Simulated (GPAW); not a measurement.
# CuCl (R3m): G0W0 on several meshes in GPAW

Aim: the GW shift of CuCl (R3m) against the k mesh.

Method: LDA and many-body steps on it, plane waves, in GPAW 26.7.0.

This is a report of a sequence of runs, with most program output left out.

### Step 1. The structure

Symmetry: R3m, No. 160, trigonal system. The conventional cell has a = 3.834 Å, b = 3.834 Å, c = 9.206 Å, α = 90.00°, β = 90.00°, γ = 120.00°. Nearest to Cu lie 4 Cl at 2.32 to 2.38 Å. Cl has 4 Cu at 2.32 to 2.38 Å nearest. Farther neighbours and most contacts between anions are not listed.

Structure file:

```xyz
2
Lattice="1.9172 1.1069 3.0686 -1.9172 1.1069 3.0686 0.0000 -2.2137 3.0686" Properties=species:S:1:pos:R:3 pbc="T T T"
Cu    0.0000    0.0000    9.0887
Cl    0.0000    0.0000    2.2619
```

The cell and positions are those that the Materials Project relaxed with its own functionals (PBE, PBE+U or r2SCAN), kept fixed. This is not the form that CuCl usually takes at ambient conditions.

### Step 2. Empty states on the mesh, 4×4×4 mesh, 260 bands

This step: GPAW 26.7.0; DFT, LDA, plane waves, PAW.

The sums over transitions need many empty states on a uniform mesh; this step solves for them.

File run.py:

```python
import json
import numpy as np
from gpaw.mpi import world
from gpaw import GPAW

calc = GPAW('gs.gpw').fixed_density(kpts={'size': (4, 4, 4), 'gamma': True},
    parallel={'domain': 1, 'band': 1},
    txt='nscf.txt')
calc.diagonalize_full_hamiltonian(nbands=260)
calc.write('full.gpw', mode='all')
res = {}
kpts = calc.get_ibz_k_points()
res['kpts'] = kpts
res['eigenvalues'] = [calc.get_eigenvalues(kpt=k) for k in range(len(kpts))]
res['n_electrons'] = calc.get_number_of_electrons()

if world.rank == 0:
    with open('result.json', 'w') as f:
        json.dump(res, f, default=lambda x: x.tolist())
```

Command:

```console
$ mpirun -n 4 gpaw python run.py
```

Elapsed: 12 s, on 4 MPI ranks of Arm Neoverse V2, shared host; peak memory 1.3 GiB; 47 s of CPU time.

This step gave:

* gap: 0.4114 eV
* k of the valence top: 0, 0, 0
* k of the conduction bottom: 0, 0, 0
* least direct gap: 0.4114 eV
* k points computed: 13
* lowest point of the top converged band, above the valence top: 184.9936 eV

On this mesh the gap is 0.411 eV.

### Step 3. 4×4×4

G0W0 replaces the xc potential by the self-energy, built once from these orbitals. Only a window of levels is corrected, while the sums run over the empty bands that the input names.

This step: G0W0 on LDA, plane waves, PAW.

File run.py:

```python
import json
import numpy as np
from gpaw.mpi import world
from gpaw.response.g0w0 import G0W0

gw = G0W0('full.gpw',
    filename='gw',
    kpts=[0],
    bands=(7, 11),
    ecut=60,
    nbands=41,
    integrate_gamma='WS',
    ppa=True)
gw.calculate()
res = {mode: {k: v for k, v in r.items() if k != 'sigma_eskwn'}
       for mode, r in gw.all_results.items()}

if world.rank == 0:
    with open('result.json', 'w') as f:
        json.dump(res, f, default=lambda x: x.tolist())
```

Command:

```console
$ mpirun -n 4 gpaw python run.py
```

The job ended after 12 s (4 MPI ranks; peak memory 1 GiB; 46 s of CPU time).

This step gave:

| Property | Result |
| --- | --- |
| G0W0 gap on the points computed | 2.015 eV |
| least direct G0W0 gap on the computed points | 2.015 eV |
| Z at the valence top | 0.7383 |
| Z at the conduction bottom | 0.8086 |
| starting gap on the mesh | 0.4114 eV |
| k of the valence top | 0, 0, 0 |
| k of the conduction bottom | 0, 0, 0 |

The gap on the mesh goes from 0.41 eV to 2.02 eV, a correction of +1.60 eV.

### Step 4. Empty states on the mesh, 6×6×6 mesh, 51 bands

This step: DFT, LDA, plane waves, PAW.

File run.py:

```python
import json
import numpy as np
from gpaw.mpi import world
from gpaw import GPAW

calc = GPAW('gs.gpw').fixed_density(kpts={'size': (6, 6, 6), 'gamma': True},
    nbands=59,
    convergence={'bands': 51},
    txt='nscf.txt')
calc.write('full.gpw', mode='all')
res = {}
kpts = calc.get_ibz_k_points()
res['kpts'] = kpts
res['eigenvalues'] = [calc.get_eigenvalues(kpt=k) for k in range(len(kpts))]
res['n_electrons'] = calc.get_number_of_electrons()

if world.rank == 0:
    with open('result.json', 'w') as f:
        json.dump(res, f, default=lambda x: x.tolist())
```

Command:

```console
$ mpirun -n 4 gpaw python run.py
```

Run time: 14 s. Hardware: 4 MPI ranks; peak memory 0.74 GiB.

Numbers from this step:

- gap: 0.4114 eV
- k of the valence top: 0, 0, 0
- k of the conduction bottom: 0, 0, 0
- least direct gap: 0.4114 eV
- k points computed: 32
- lowest point of the top converged band, above the valence top: 50.0778 eV

On this mesh the gap is 0.411 eV.

### Step 5. 6×6×6

This step: G0W0 on LDA, plane waves, PAW.

File run.py:

```python
import json
import numpy as np
from gpaw.mpi import world
from gpaw.response.g0w0 import G0W0

gw = G0W0('full.gpw',
    filename='gw',
    kpts=[0],
    bands=(7, 11),
    ecut=60,
    nbands=41,
    integrate_gamma='WS',
    ppa=True)
gw.calculate()
res = {mode: {k: v for k, v in r.items() if k != 'sigma_eskwn'}
       for mode, r in gw.all_results.items()}

if world.rank == 0:
    with open('result.json', 'w') as f:
        json.dump(res, f, default=lambda x: x.tolist())
```

Command:

```console
$ mpirun -n 4 gpaw python run.py
```

Run time: 70 s. Hardware: 4 MPI ranks; peak memory 1 GiB; 4.7 min of CPU time.

This step gave:

| Quantity | Value |
| --- | --- |
| G0W0 gap on the points computed | 2.118 eV |
| least direct G0W0 gap on the computed points | 2.118 eV |
| Z at the valence top | 0.7434 |
| Z at the conduction bottom | 0.8153 |
| starting gap on the mesh | 0.4114 eV |
| k of the valence top | 0, 0, 0 |
| k of the conduction bottom | 0, 0, 0 |

Against G0W0 in GPAW (4×4×4 mesh, 41 bands, screening to 60 eV, Godby-Needs plasmon pole), the gap moves by +0.103 eV.

### Step 6. The runs together

Times are wall times on 4 MPI ranks of Arm Neoverse V2, shared host, good to a factor of about two.

| run | mesh | bands | screening cutoff (eV) | DFT gap (eV) | gap on the mesh (eV) | direct (eV) | time |
| --- | --- | --- | --- | --- | --- | --- | --- |
| 4×4×4 | 4×4×4 | 41 | 60 | 0.411 | 2.015 | 2.015 | 12 s |
| 6×6×6 | 6×6×6 | 41 | 60 | 0.411 | 2.118 | 2.118 | 70 s |

### Step 7. What came out

| Quantity | Value |
| --- | --- |
| 4×4×4 | 2.015 eV |
| 6×6×6 | 2.118 eV |
| known limits | not at the basis limit; d shell near the gap, gap tends to lie low; coarse k mesh |

In words: 6×6×6: +0.103 eV against 4×4×4. Bands and cutoff are finite, so the gap is not at the basis limit. The miss can reach some tenths of an eV and take either sign; the mesh is an error of its own. These stock PAW sets were not made for GW. In the G0W0 runs levels were corrected at 1 k point alone, so a gap called «on the mesh» is the least over those, and an edge elsewhere would be missed. The 4×4×4 mesh is coarse for this cell, which bears on the long-range parts of exchange and screening. A d shell, filled or nearly so, lies near the gap. One-shot GW converges very slowly in bands there, not always from below, and on a semilocal start the gap tends to come out low; starts rich in exact exchange can overshoot instead.

[Paths, hosts, dates, memory and timing lines, banners, echoed tables and standing remarks are left out of the program output.]

[Logs are printed without paths, hosts, clocks, repeated set-up lines and the standing remarks that a program may print on its own settings, such as how far it seeks lower states.]

[Runs of the session that timed out or met a known fault of the program may be left out.]

[Hosts, paths, dates, database ids (printed as entryN), source tags and the programs' standing remarks are cut or masked in the printed files.]
